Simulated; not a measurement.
# VClO: parallel and opposed starts

A self-consistent run ends on one state, which hangs on the start. Several orders of VClO are therefore started and their energies compared.

Method: PBEsol with U = 3.2 eV on V d; plane-wave spin-polarised DFT, collinear, default PAW files, self-consistent single point.

## Step 1: The structure

It takes space group Pmmn (No. 59, orthorhombic). The conventional cell has a = 3.300 Å, b = 3.780 Å, c = 7.910 Å, α = 90.00°, β = 90.00°, γ = 90.00°. Nearest to V lie 4 O at 1.97 to 2.08 Å and 2 Cl at 2.36 Å. Nearest to Cl lie 2 V at 2.36 Å. Nearest to O lie 4 V at 1.97 to 2.08 Å. Farther neighbours and most contacts between anions are not listed.

## Step 2: Run 1 (ferro ++)

A self-consistent run from these starting moments shows which magnetic state they lead to.

All moments start parallel, the simplest order.

input.yaml

```yaml
crystal:
  lattice:
    - [3.3, 0.0, 0.0]
    - [0.0, 3.78, 0.0]
    - [0.0, 0.0, 7.91]
  atoms:
    - { symbol: V, position: [0.0, 0.5, 0.1148], spin: 2.0 }
    - { symbol: V, position: [0.5, 0.0, 0.8852], spin: 2.0 }
    - { symbol: Cl, position: [0.5, 0.5, 0.3279] }
    - { symbol: Cl, position: [0.0, 0.0, 0.6721] }
    - { symbol: O, position: [0.5, 0.5, 0.9542] }
    - { symbol: O, position: [0.0, 0.0, 0.0458] }
magnetization:
  spin_polarized: true
kpoints:
  mp_grid: { grid: [8, 6, 4] }
hamiltonian:
  xc: pbesol
  hubbard:
    sites: [{ species: V, l: d, u_eff: 3.2 }]
    projectors: ortho-atomic
scf:
  occupations: { method: fermi_dirac, width: 0.02 }
checkpoint:
  write: ground.run
  compress: false
  write_wavefunctions: false
  write_every: 100000
output:
  write_density: true
  write_potential: true
  elf: true
  volumetric_format: npy
```

Launch:

```console
$ dft run input.yaml --threads 4 --pin off --max-ram 8192MiB --backend cpu --events-out ev --progress --plain --runs-dir out
```

Numbers of over 12 decimals in the logs are rounded to 6 here.

Output:

```text
Engine: dft, x86_64-unknown-linux-gnu
Pseudopotentials: kind: paw
Pseudopotential: V, paw, valence charge 13, recommended cutoff 420 eV (normal), V.paw
Pseudopotential: Cl, paw, valence charge 7, recommended cutoff 420 eV (normal), Cl.paw
Pseudopotential: O, paw, valence charge 6, recommended cutoff 420 eV (normal), O.paw
Functional definition: PBEsol
  exchange = pbesol_x
  correlation = pbesol_c
Crystal: 6 atoms, lattice volume = 98.669 Å³
Basis set: ecut = 420 eV, 1957 PW (Γ)
Bands: 34, of which v1, the nominal top of the filled ones, is band 26 counted from 1 (25 counted from 0)
Symmetry: 8 space group operations
Space group: Pmmn (ITA 59), of the structure as read, at distance tolerance 4.6e-5 Å
Magnetic group: BNS 59.405 (UNI 503), of the structure as read, at distance tolerance 4.6e-5 Å
k-points: 60 of 192
Non-local potential: V, projectors of the file, l = 0: 3, l = 1: 2, l = 2: 3, l = 3: 1
Non-local potential: Cl, projectors of the file, l = 0: 2, l = 1: 2, l = 2: 2
Non-local potential: O, projectors of the file, l = 0: 2, l = 1: 2, l = 2: 1
PAW form: soft (Blöchl's): semilocal exchange-correlation on the pseudo side does not see the compensation charge
PAW frozen core: V, regenerated for the run's functional, and the local potential with it (the file was generated under x = pbe(κ = 0.804, μ = 0.219515), c = pbe(β = 0.066725))
PAW frozen core: Cl, regenerated for the run's functional, and the local potential with it (the file was generated under x = pbe(κ = 0.804, μ = 0.219515), c = pbe(β = 0.066725))
PAW frozen core: O, regenerated for the run's functional, and the local potential with it (the file was generated under x = pbe(κ = 0.804, μ = 0.219515), c = pbe(β = 0.066725))
PAW one-centre angular grid: V, 590 points (default); XC on 64 Gauss nodes
PAW one-centre angular grid: Cl, 110 points (default); XC on 64 Gauss nodes
PAW one-centre angular grid: O, 110 points (default); XC on 64 Gauss nodes
Initial density: superposition of atomic densities (chi_scale 0.1, normalization cell, long waves kept (reshape's long-wave potential 0.52 eV rms))
Starting moments: Σ|m| = 4 μB on 2 of 6 sites
Initial wavefunctions: pseudopotential atomic-orbital guess
Functional: x = pbesol(κ = 0.804, μ = 0.123457), c = pbesol(β = 0.046)
SCF iter   1: F=—  HF=-9023.245948 eV  |F-HF|=—  |Δ(HF+E_count)|=         —  Δρ=1.59e-1 (↑1.59e-1 ↓7.54e-2)  dr2=1.50e2  dr2_m=1.85e0  M=4.112 μB ∫|m|=7.072 μB  β_m=1.00  ethr=3.10e-3  ⟨swp⟩=6.9  Hψ=17169  notcnv=0
preconditioner: auto → Kerker (q_TF=auto, 2.452 Å⁻¹)  [metal: Δε(μ)=0.018 eV  Ē_g=8.057 eV  σ=0.020 eV  W_gap=0.22  n_scr=22 (ndim 8)  ℏωp=22.4 eV  f_vac=0.068  D(μ)=1.80/eV (n_scr^D=6)]
spin=Collinear: Kerker preconditioning applied to the charge; magnetization (m = ρ↑ − ρ↓) channel mixes plain (no charge-response kernel on spin).
SCF iter   2: F=—  HF=-9015.224593 eV  |F-HF|=—  |Δ(HF+E_count)|=    8.02e0  Δρ=4.26e-2 (↑4.26e-2 ↓2.61e-2)  dr2=8.19e0  dr2_m=4.98e-1  M=4.000 μB ∫|m|=5.366 μB  β_m=0.30  ethr=3.10e-3  ⟨swp⟩=3.3  Hψ=9892  notcnv=0  defer=252
SCF iter   3: F=—  HF=-9015.142936 eV  |F-HF|=—  |Δ(HF+E_count)|=   8.17e-2  Δρ=2.96e-2 (↑2.96e-2 ↓1.90e-2)  dr2=5.22e0  dr2_m=2.76e-1  M=4.000 μB ∫|m|=5.286 μB  β_m=0.30  ethr=3.10e-3  ⟨swp⟩=2.3  Hψ=6561  notcnv=0  defer=237
SCF iter   4: F=—  HF=-9014.794387 eV  |F-HF|=—  |Δ(HF+E_count)|=   3.49e-1  Δρ=1.86e-2 (↑1.86e-2 ↓1.67e-2)  dr2=1.55e0  dr2_m=1.69e-1  M=4.000 μB ∫|m|=5.107 μB  β_m=0.30  ethr=3.10e-3  ⟨swp⟩=2.2  Hψ=7497  notcnv=0  defer=237
SCF iter   5: F=—  HF=-9014.745225 eV  |F-HF|=—  |Δ(HF+E_count)|=   4.92e-2  Δρ=2.06e-2 (↑2.06e-2 ↓1.38e-2)  dr2=5.19e-1  dr2_m=1.95e-1  M=4.000 μB ∫|m|=4.787 μB  β_m=0.30  ethr=2.99e-3  ⟨swp⟩=2.9  Hψ=7396  notcnv=0  defer=233
SCF iter   6: F=—  HF=-9014.898675 eV  |F-HF|=—  |Δ(HF+E_count)|=   1.53e-1  Δρ=1.60e-2 (↑1.60e-2 ↓1.20e-2)  dr2=1.86e-1  dr2_m=1.31e-1  M=4.000 μB ∫|m|=4.704 μB  β_m=0.30  ethr=9.97e-4  ⟨swp⟩=2.4  Hψ=6126  notcnv=0  defer=233
SCF iter   7: F=—  HF=-9015.101936 eV  |F-HF|=—  |Δ(HF+E_count)|=   2.03e-1  Δρ=1.11e-2 (↑9.60e-3 ↓1.11e-2)  dr2=4.74e-2  dr2_m=8.83e-2  M=4.000 μB ∫|m|=4.622 μB  β_m=0.30  ethr=3.58e-4  ⟨swp⟩=2.2  Hψ=7722  notcnv=0  defer=237
Mixer restart at iter 7: flushing history
spin-set hold released at iteration 7 (site moments contracting): the magnetisation degrees of freedom join the quasi-Newton model from the next iteration; the mixer history was flushed
SCF iter   8: F=—  HF=-9015.282796 eV  |F-HF|=—  |Δ(HF+E_count)|=   1.81e-1  Δρ=1.01e-2 (↑1.01e-2 ↓8.04e-3)  dr2=1.87e-2  dr2_m=6.99e-2  M=4.000 μB ∫|m|=4.512 μB  β_m=0.65  ethr=9.12e-5  ⟨swp⟩=2.2  Hψ=5237  notcnv=0  defer=230
SCF iter   9: F=—  HF=-9015.581335 eV  |F-HF|=—  |Δ(HF+E_count)|=   2.99e-1  Δρ=4.04e-3 (↑2.67e-3 ↓4.04e-3)  dr2=1.37e-2  dr2_m=5.86e-3  M=4.000 μB ∫|m|=4.303 μB  β_m=0.69  ethr=3.60e-5  ⟨swp⟩=3.6  Hψ=8543  notcnv=0  defer=230
[...]
SCF iter  17: F=-9015.597030 eV  HF=-9015.597030 eV  |F-HF|=1.65e-8  |Δ(HF+E_count)|=   1.32e-7  Δρ=3.69e-6 (↑2.09e-6 ↓3.69e-6)  dr2=4.13e-8  dr2_m=2.56e-9  M=4.000 μB ∫|m|=4.193 μB  ethr=1.92e-10  ⟨swp⟩=8.0  Hψ=13614  notcnv=0
SCF 1 converged in 17 iterations: F = -9015.597030 eV  dr2 = 4.13e-8
  greatest PAW one-centre occupation: 1.000 electrons in one spin orbital (limit 2), on the V atom at site 1 (counted from 0), in its partial waves of l = 0
Symmetry: 4 space group operations
k-points: 72 of 192
Initial density: read from a saved state, or passed on in memory by an earlier SCF of this step, an earlier step, the calling program or the single point that the run made first
Starting moments: Σ|m| = 4 μB on 2 of 6 sites; this step starts from the density that it was given
Initial wavefunctions: those read from a saved state, or passed on in memory by an earlier step or the calling program
iter 1 solved again at ethr=7.86e-11 eV; its pass at ethr=1.92e-6 eV (dr2=4.08e-8 eV) is discarded
SCF iter   1: F=—  HF=-9015.597030 eV  |F-HF|=—  |Δ(HF+E_count)|=         —  Δρ=3.79e-6 (↑2.09e-6 ↓3.79e-6)  dr2=4.09e-8  dr2_m=2.62e-9  M=4.000 μB ∫|m|=4.193 μB  ethr=7.86e-11  ⟨swp⟩=1.0  Hψ=22939  notcnv=0
preconditioner: auto → Resta (q_TF=auto, 2.452 Å⁻¹)  ε∞=6.2  [insulator: Δε(μ)=1.404 eV  Ē_g=9.827 eV  σ=0.020 eV  W_gap=1.00  n_scr=22 (ndim 8)  ℏωp=22.4 eV  f_vac=0.111  D(μ)=0.00/eV (n_scr^D=0)  ε∞_Penn≈6.2]
spin=Collinear: Resta preconditioning applied to the charge; magnetization (m = ρ↑ − ρ↓) channel mixes plain (no charge-response kernel on spin).
SCF iter   2: F=—  HF=-9015.597030 eV  |F-HF|=—  |Δ(HF+E_count)|=   9.16e-8  Δρ=2.25e-5 (↑2.25e-5 ↓1.98e-5)  dr2=1.08e-6  dr2_m=5.48e-8  M=4.000 μB ∫|m|=4.193 μB  ethr=1.92e-6  ⟨swp⟩=1.0  Hψ=15448  notcnv=0
SCF iter   3: F=-9015.597030 eV  HF=-9015.597030 eV  |F-HF|=1.68e-8  |Δ(HF+E_count)|=   2.02e-7  Δρ=2.91e-6 (↑2.91e-6 ↓2.55e-6)  dr2=2.94e-8  dr2_m=2.79e-9  M=4.000 μB ∫|m|=4.193 μB  ethr=1.92e-10  ⟨swp⟩=1.0  Hψ=10368  notcnv=0
an SCF along what the orbitals of the run's state read of its open shells (or to have them read: on a GPU, or by another smearing), with 4 of the crystal's symmetry operations given up (72 k-points in place of 60), reached no lower state that the run goes on to. This is no proof of a minimum
k-points: 60 of 192 (time reversal used)
iter 1 solved again at ethr=7.86e-11 eV; its pass at ethr=1.92e-6 eV (dr2=4.08e-8 eV) is discarded
SCF iter   1: F=—  HF=-9015.597030 eV  |F-HF|=—  |Δ(HF+E_count)|=         —  Δρ=3.79e-6 (↑2.09e-6 ↓3.79e-6)  dr2=4.09e-8  dr2_m=2.62e-9  M=4.000 μB ∫|m|=4.193 μB  ethr=7.86e-11  ⟨swp⟩=1.0  Hψ=19103  notcnv=0
spin=Collinear: Resta preconditioning applied to the charge; magnetization (m = ρ↑ − ρ↓) channel mixes plain (no charge-response kernel on spin).
SCF iter   2: F=—  HF=-9015.597030 eV  |F-HF|=—  |Δ(HF+E_count)|=   4.62e-7  Δρ=2.02e-5 (↑2.02e-5 ↓1.48e-5)  dr2=1.02e-6  dr2_m=3.61e-8  M=4.000 μB ∫|m|=4.193 μB  ethr=1.92e-6  ⟨swp⟩=1.0  Hψ=12869  notcnv=0
SCF iter   3: F=—  HF=-9015.597030 eV  |F-HF|=—  |Δ(HF+E_count)|=   4.15e-7  Δρ=3.79e-6 (↑3.79e-6 ↓2.23e-6)  dr2=6.31e-8  dr2_m=1.40e-9  M=4.000 μB ∫|m|=4.193 μB  ethr=1.92e-10  ⟨swp⟩=1.0  Hψ=8640  notcnv=0
SCF iter   4: F=-9015.597030 eV  HF=-9015.597030 eV  |F-HF|=9.82e-10  |Δ(HF+E_count)|=   7.69e-8  Δρ=7.93e-7 (↑7.93e-7 ↓6.17e-7)  dr2=1.32e-9  dr2_m=9.18e-11  M=4.000 μB ∫|m|=4.193 μB  ethr=1.50e-10  ⟨swp⟩=1.0  Hψ=10305  notcnv=0
an SCF along what the orbitals of the run's state read of its open shells (or to have them read: on a GPU, or by another smearing), with 4 of the crystal's symmetry operations given up, reached no lower state that the run goes on to. This is no proof of a minimum
SCF converged after 17 iterations
Magnetization: 4.0000 μB (28.0000 up, 24.0000 down)
Absolute magnetization: 4.1927 μB (∫|ρ↑−ρ↓|, with the PAW one-centre terms)
Spin contamination: 0.0265 ħ² per cell (⟨S²⟩ above its minimum at these occupations)
Per-site moments (μB) at R_I (Å): [(1.531177, 0.811482), (1.531177, 0.811482), (-0.011936, 0.972995), (-0.011936, 0.972995), (-0.016619, 0.811482), (-0.016619, 0.811482)]
Free energy (F): -9015.597030 eV
Harris-Foulkes:  -9015.597030 eV  (|F-HF|=1.65e-8)
Internal energy: -9015.597030 eV  (E = F + TS)
E sigma→0 (E₀):  -9015.597030 eV
Fermi energy:    7.090640 eV
--- Per-component energies (eV) ---
  E_band       = -598.960175
  E_kinetic    = 1339.409465
  E_local      = -6484.174390  (includes V_loc(G=0)·N_el)
  E_nonlocal   = 68.424239
  E_hartree    = 2848.029448
  E_xc         = -614.126803
  E_vxc        = -756.091240  (∫ρ·V_xc dr)
  E_hubbard    = 3.479034  (on-site DFT+U / exact-exchange correction)
  E_vhub       = -3.679043  (the Hubbard potential's part of the band-sum identity)
  E_paw        = -3761.302178  (= ΣΔE_a)
  E_vpaw       = -458.903687  (= ΣTr[D̂ρ^β])
  E_aug_tail   = 0.005706  (compensation charges beyond the density's cutoff)
  E_ewald      = -2415.868349
  E_core_change = 0.526798  (= ΣΔE_core)
  E_smearing   = -0.000000  (= −TS)
  E_closure    = 0.000000  (closes the sum)
  Σ components = -9015.597030   (vs F -9015.597030, Δ=0.00e0)
--- Band table (eV; the first three rows and the last of 120) ---
  k-point 0 ↑: bands = [... 22 lower, 4.3385, 4.3397, 4.7316, 4.7910, 5.1872, 5.7376, 8.8401, 9.1261, ... 4 higher]
  k-point 1 ↑: bands = [... 22 lower, 4.3357, 4.3385, 4.7437, 4.7640, 5.1871, 5.7373, 8.8051, 9.1625, ... 4 higher]
  k-point 2 ↑: bands = [... 22 lower, 4.3311, 4.3385, 4.6874, 4.7833, 5.1870, 5.7374, 8.7760, 9.1928, ... 4 higher]
  k-point 59 ↓: bands = [... 22 lower, 4.0418, 4.0418, 9.0312, 9.0312, 10.5093, 10.5093, 10.9210, 10.9210, ... 4 higher]
Occupation matrices written to <dir>
```

Elapsed: 37 s, on 4 threads of Intel Xeon Platinum 8488C (Sapphire Rapids), shared host; peak memory 1.6 GiB; 2 min of CPU time.

In the SCF lines HF is the Harris–Foulkes energy and dr2 the Hartree energy of the density residual, in eV; the loop may stop once dr2 is under the threshold and the program's other checks hold. Hψ counts applications of the Hamiltonian.

Site moment by atom:

```
atom  site moment (μB)
  V1              1.53
  V2              1.53
 Cl3             -0.01
 Cl4             -0.01
  O5             -0.02
  O6             -0.02
```

The run ends ferromagnetic, with moments up to 1.53 μB.

Spin density in the ac plane at fractional y = 0.000, with atoms of V and Cl and O within 0.2 Å of it.

Ten even steps from '_' (0.0 e/Å³) to '@' (2.4 e/Å³), each cell a mean:
```
______________..----..____________
____________..==****==..__________
__________::==##@@@@##==::________
____________..--****--..__________
______________..----..____________
________________....______________
__________________________________
__________________________________
__________________________________
__________________________________
__________________________________
__________________________________
__________________________________
__________________________________
__________________________________
__________________________________
__________________________________
__________________________________
__________________________________
__________________________________
__________________________________
__________________________________
__________________________________
________________....______________
```
Columns run along a (3.3 Å), rows up along c (7.9 Å). Atoms in or near the plane, at fractional coordinates: V at (0.50, 0.89), Cl at (0.00, 0.67), O at (0.00, 0.05).

Valence density in the ac plane at fractional y = 0.000, with atoms of V and Cl and O within 0.2 Å of it. It is the smooth field of the valence electrons, not physical close to the nuclei.

Ten steps, logarithmic in the rise over the least value, from '_' (0 e/Å³) to '@' (16 e/Å³), each cell a mean:
```
++++==------==++****++==------==++
::::::::--==##%%@@@@%%##==--::::::
......::--++%%@@@@@@@@%%++--::....
::::::::::==**%%%%%%%%**==::::::::
------::::--==++****++==--::::----
++======--::::::----::::::--======
==++++++==--::........::--==++++++
__--++++==--::........::--==++++--
====++++==--....____....--==++++==
++++==--::::..________..::::--==++
----::::....____________....::::--
........____________________......
__________________________________
__________________________________
__________________________________
__________________________________
__________________________________
__________________________________
__________________________________
::::....____________________....::
====--::....____________....::--==
####**==--::..________..::--==**##
%%%%##++--::............::--++##%%
####**++--::::::::::::::::--++**##
```
Columns run along a (3.3 Å), rows up along c (7.9 Å). Atoms in or near the plane, at fractional coordinates: V at (0.50, 0.89), Cl at (0.00, 0.67), O at (0.00, 0.05).

ELF in the ac plane at fractional y = 0.000, with atoms of V and Cl and O within 0.2 Å of it. It is the smooth field of the valence electrons, not physical close to the nuclei.

Ten even steps from '_' (0.00) to '@' (0.89), each cell a mean:
```
%%%%%%**--..::**%%%%**::..--**%%%%
++++--::..--**%%%%%%%%**--..::--++
......__::**%%%%####%%%%**::__....
----::....--**%%%%%%%%**--....::--
######++--..::++####++::..--++####
@@@@@@@@%%==::::----::::==%%@@@@@@
++**%%@@@@%%++::....::++%%@@@@%%**
::==##@@@@@@**--....--**@@@@@@##==
**##%%@@@@%%**::____::**%%@@@@%%##
@@@@@@@@@@##==..____..==##@@@@@@@@
@@@@@@%%##++::________::++##%%@@@@
%%####++--..____________..--++####
::::..________________________..::
__________________________________
__________________________________
__________________________________
__________________________________
__________________________________
::::..________________________..::
##**++==::________________::==++**
@@@@%%##++--..________..--++##%%@@
##%%%%@@##++::________::++##@@%%%%
--++%%@@%%++::........::++%%@@%%++
**##@@@@%%--..::----::..--%%@@@@##
```
Columns run along a (3.3 Å), rows up along c (7.9 Å). Atoms in or near the plane, at fractional coordinates: V at (0.50, 0.89), Cl at (0.00, 0.67), O at (0.00, 0.05).

(Continued in part 2 of 2.)

[Logs and program files are shortened in this print: banners, set-up blocks, solver, clock and traceback lines can be left out without a mark of their own.]

[Logs are printed without paths, hosts, clocks, repeated set-up lines and the standing remarks that a program may print on its own settings, such as how far it seeks lower states.]

[Hosts, paths, dates, database ids (printed as entryN), source tags and the programs' standing remarks are cut or masked in the printed files.]

[Where a cell is said to come from a database of computed structures, the database is the Materials Project.]
